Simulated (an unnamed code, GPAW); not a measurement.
# Accuracy in the optics of BaCoS3 (model structure)

How far do the settings move the optical read-outs of BaCoS3 (model structure)? The cell was made here by substitution or stacking, whether or not such a phase is known. It was built so: All O replaced by S and Sr replaced by Ba in the Pm-3m structure of SrCoO3. The cell is first relaxed with the unnamed code.

Main program and level: GPAW 26.7.0; DFT, RPBE, plane-wave PAW (GPAW data sets), scalar-relativistic, RPA, optical limit.

Most raw output is cut from this account.

## Step 1: The starting structure

The structure is cubic, space group Pm-3m (No. 221). Conventional cell: a = 4.739 Å, b = 4.739 Å, c = 4.739 Å, α = 90.00°, β = 90.00°, γ = 90.00°. Nearest to Ba lie 12 S at 3.35 Å. Nearest to Co lie 6 S at 2.37 Å. Nearest to S lie 2 Co at 2.37 Å and 4 Ba at 3.35 Å. All O replaced by S and Sr replaced by Ba in the Pm-3m structure of SrCoO3. Farther neighbours and most contacts between anions are not listed.

## Step 2: Relaxation

Spectra hang on bond lengths, so the cell is first brought to its minimum.

This step: DFT, RPBE, plane-wave PAW, default files, scalar-relativistic, relaxation (unnamed code).

input.yaml reads:

```yaml
crystal:
  lattice:
    - [4.7385404, 0.0, 0.0]
    - [0.0, 4.7385404, 0.0]
    - [0.0, 0.0, 4.7385404]
  atoms:
    - { symbol: Ba, position: [0.0, 0.0, 0.0] }
    - { symbol: Co, position: [0.5, 0.5, 0.5], spin: 2.0 }
    - { symbol: S, position: [0.5, 0.0, 0.5] }
    - { symbol: S, position: [0.0, 0.5, 0.5] }
    - { symbol: S, position: [0.5, 0.5, 0.0] }
magnetization:
  spin_polarized: true
kpoints:
  mp_grid: { grid: [5, 5, 5] }
scf:
  occupations: { method: fermi_dirac, width: 0.05 }
hamiltonian:
  xc: rpbe
output:
  forces: true
  stress: true
relax:
  f_tol: 0.02
  max_steps: 50
  cell: {}
```

Launch:

```bash
> dft run input.yaml --threads 1 --pin off --max-ram 4096MiB --backend cpu --events-out ev --progress --plain --runs-dir out
```

Elapsed: 18 s, on 1 thread of Arm Neoverse V1, shared host; peak memory 0.4 GiB.

Little changed from the start: no atom moved by 0.005 Å and no cell edge by 0.1 %.

## Step 3: Ground state

The self-consistent density comes first; it also tells whether there is a gap, which decides the occupations and the need for a Drude term.

This step: DFT, RPBE, plane-wave PAW (GPAW data sets), scalar-relativistic, ground state (GPAW 26.7.0).

gs.py reads:

```python
from ase import Atoms
from ase.dft.bandgap import bandgap
from gpaw import GPAW, PW, FermiDirac

atoms = Atoms(['Ba', 'Co', 'S', 'S', 'S'],
              cell=[[4.73715376, 0.00000000, 0.00000000],
                    [0.00000000, 4.73715376, 0.00000000],
                    [0.00000000, 0.00000000, 4.73715376]],
              scaled_positions=[[0.00000000, 0.00000000, 0.00000000],
                                [0.50000000, 0.50000000, 0.50000000],
                                [0.50000000, 1.00000000, 0.50000000],
                                [1.00000000, 0.50000000, 0.50000000],
                                [0.50000000, 0.50000000, 0.00000000]],
              pbc=[True, True, True])
atoms.set_initial_magnetic_moments([0.0, 2.0, 0.0, 0.0, 0.0])
atoms.calc = GPAW(mode=PW(500), xc='RPBE', kpts={'size': (5, 5, 5), 'gamma': True},
                  occupations=FermiDirac(0.05), maxiter=150, txt='gs.txt')
print('energy (eV)', atoms.get_potential_energy())
print('Fermi level (eV)', atoms.calc.get_fermi_level())
print('valence electrons', atoms.calc.get_number_of_electrons())
print('gap (eV)', bandgap(atoms.calc, output=None)[0])
print('direct gap (eV)', bandgap(atoms.calc, direct=True, output=None)[0])
print('moments', atoms.get_magnetic_moments().round(3).tolist())
atoms.calc.write('gs.gpw')
```

Launch:

```bash
> OMP_NUM_THREADS=1 python gs.py
```

Numbers from this step:

```
energy       : -24.23 eV
Fermi energy : 6.814 eV
electrons    : 37
site moments : 0.009, 1.264, 0.162, 0.162, 0.162 μB
```

There are states at the Fermi level within the smearing, so the occupations stay smeared and the carriers get a Drude term.

## Step 4: Bands for the response

At the fixed density, many empty bands are solved on the mesh of the response, since the spectrum sums over them.

This step: DFT, RPBE, plane-wave PAW (GPAW data sets), scalar-relativistic, bands at fixed density (GPAW 26.7.0).

nscf.py reads:

```python
from ase.dft.bandgap import bandgap
from gpaw import GPAW, FermiDirac

calc = GPAW('gs.gpw').fixed_density(kpts={'size': (8, 8, 8), 'gamma': True}, nbands=61, convergence={'bands': 55},
                                    occupations=FermiDirac(0.05), txt='nscf.txt')
print('gap (eV)', bandgap(calc, output=None)[0])
print('direct gap (eV)', bandgap(calc, direct=True, output=None)[0])
print('top band over the Fermi level (eV)', min(calc.get_eigenvalues(kpt=k)[54] for k in range(len(calc.get_ibz_k_points()))) - calc.get_fermi_level())
calc.write('full.gpw', mode='all')
```

Launch:

```bash
> OMP_NUM_THREADS=1 python nscf.py
```

## Step 5: Dielectric function, RPA

Local fields let the induced charge screen the field inside the cell, which as a rule lowers ε, most along directions where the density is uneven.

This step: DFT, RPBE, plane-wave PAW (GPAW data sets), scalar-relativistic, RPA, optical limit (GPAW 26.7.0).

df.py reads:

```python
from gpaw.response.df import DielectricFunction

df = DielectricFunction('full.gpw', frequencies={'type': 'nonlinear', 'domega0': 0.03, 'omega2': 8},
                        ecut=30,
                        eta=0.15,
                        nbands=55,
                        rate=0.03,
                        txt='df.txt')
for direction in ['x']:
    df.get_dielectric_function(xc='RPA', direction=direction, filename=f'df_{direction}.csv')
```

Launch:

```bash
> OMP_NUM_THREADS=1 python df.py
```

Sum at mesh points, not converged in k. Table of Im ε, E ∥ x by photon energy; read off at these points:

```csv
photon energy (eV),"Im ε, E ∥ x"
0.50,54.8
1.00,16.8
1.50,8.14
2.00,5.77
2.50,3.52
3.00,2.24
3.50,1.92
4.00,2.02
4.50,2.65
5.00,3.91
5.50,5.26
6.00,4.46
6.50,3.94
7.00,3.84
7.50,3.33
8.00,3.23
8.50,3.60
8.70,3.69
9.00,3.43
9.50,3.41
10.00,3.06
10.50,2.64
11.00,2.26
11.50,2.18
12.00,1.93
12.50,1.43
13.00,1.23
13.50,1.13
14.00,1.18
14.50,1.26
15.00,1.31
15.50,1.29
16.00,1.44
16.23,1.49
16.50,1.43
17.00,1.31
17.50,1.19
```

The most distinct maxima of the Im ε, E ∥ x lie at 5.51 and 8.70 eV, the highest at 5.51 eV. 

## Step 6: Carrier damping, 0.01 eV

The carriers' scattering rate is a typed number in the Drude term.

Changes to df.py since step 5:

```diff
@@ -6,3 +6,3 @@
                         nbands=55,
-                        rate=0.03,
+                        rate=0.01,
                         txt='df.txt')
```

Launch:

```bash
> OMP_NUM_THREADS=1 python df.py
```

The runs together. Table of Im ε by photon energy; read off at these points:

```csv
photon energy (eV),base run,"carrier damping, 0.01 eV"
0.50,54.8,50.6
1.00,16.8,16.2
1.50,8.14,7.98
2.00,5.77,5.71
2.50,3.52,3.49
3.00,2.24,2.23
3.50,1.92,1.90
4.00,2.02,2.01
4.50,2.65,2.64
5.00,3.91,3.90
5.50,5.26,5.26
6.00,4.46,4.46
6.50,3.94,3.94
7.00,3.84,3.84
7.50,3.33,3.33
8.00,3.23,3.23
8.50,3.60,3.60
8.70,3.69,3.69
9.00,3.43,3.43
9.50,3.41,3.41
10.00,3.06,3.06
10.50,2.64,2.64
11.00,2.26,2.26
11.50,2.18,2.18
12.00,1.93,1.93
12.50,1.43,1.43
13.00,1.23,1.23
13.50,1.13,1.13
14.00,1.18,1.18
14.50,1.26,1.26
15.00,1.31,1.31
15.50,1.29,1.29
16.00,1.44,1.44
16.23,1.49,1.49
16.50,1.43,1.43
17.00,1.31,1.31
17.50,1.19,1.19
```

## Step 7: Tetrahedron sum

Another way to do the sum over the zone.

Changes to df.py since step 6:

```diff
@@ -6,3 +6,4 @@
                         nbands=55,
-                        rate=0.01,
+                        integrationmode='tetrahedron integration',
+                        rate=0.03,
                         txt='df.txt')
```

Launch:

```bash
> OMP_NUM_THREADS=1 python df.py
```

The tetrahedron sum gives smoother curves; where it departs from the point sum, at least one of the two isn't converged on this mesh.

The runs together. Table of Im ε by photon energy; read off at these points:

```csv
photon energy (eV),base run,tetrahedron sum
0.50,54.8,82.4
1.00,16.8,24.4
1.50,8.14,10.1
2.00,5.77,6.25
2.50,3.52,3.98
3.00,2.24,2.31
3.50,1.92,2.04
4.00,2.02,1.96
4.50,2.65,2.68
5.00,3.91,3.83
5.50,5.26,5.44
6.00,4.46,4.74
6.50,3.94,4.30
7.00,3.84,3.69
7.50,3.33,3.21
8.00,3.23,3.38
8.50,3.60,3.52
8.70,3.69,3.65
9.00,3.43,3.55
9.50,3.41,3.40
10.00,3.06,3.14
10.50,2.64,2.60
11.00,2.26,2.28
11.50,2.18,2.13
12.00,1.93,1.91
12.50,1.43,1.44
13.00,1.23,1.24
13.50,1.13,1.10
14.00,1.18,1.21
14.50,1.26,1.25
15.00,1.31,1.29
15.50,1.29,1.33
16.00,1.44,1.43
16.23,1.49,1.44
16.50,1.43,1.41
17.00,1.31,1.30
17.50,1.19,1.19
```

## Step 8: Results

What this shows: The carriers' damping of 0.03 eV is typed, not computed; it shapes the response at the lowest energies. Spin-orbit coupling is left out although heavy atoms are present. The magnetic state comes from one start and need not be the lowest. The curves end at 18 eV, about where the summed bands run out. In this version of GPAW the matrix elements of the optical limit are incomplete, which can lower ε − 1 by up to a tenth where first-row anions or d states rule, and shift it by more in d metals. GPAW's carrier term has the form −ωp²/(ω + i·rate)², which damps like twice the rate and fails at low energy, so the curves leave the lowest energies out. In the base run the sum runs over mesh points 0.17 Å⁻¹ apart with no interpolation, so peaks are partly noise of the mesh, and the Drude plasma energy, a sum over the Fermi surface, isn't converged.

[Machine, clock and banner lines and Python warnings are left out of the logs.]

[Logs are printed without paths, hosts, clocks, repeated set-up lines and the standing remarks that a program may print on its own settings, such as how far it seeks lower states.]

[Hosts, paths, dates, database ids (printed as entryN), source tags and the programs' standing remarks are cut or masked in the printed files.]
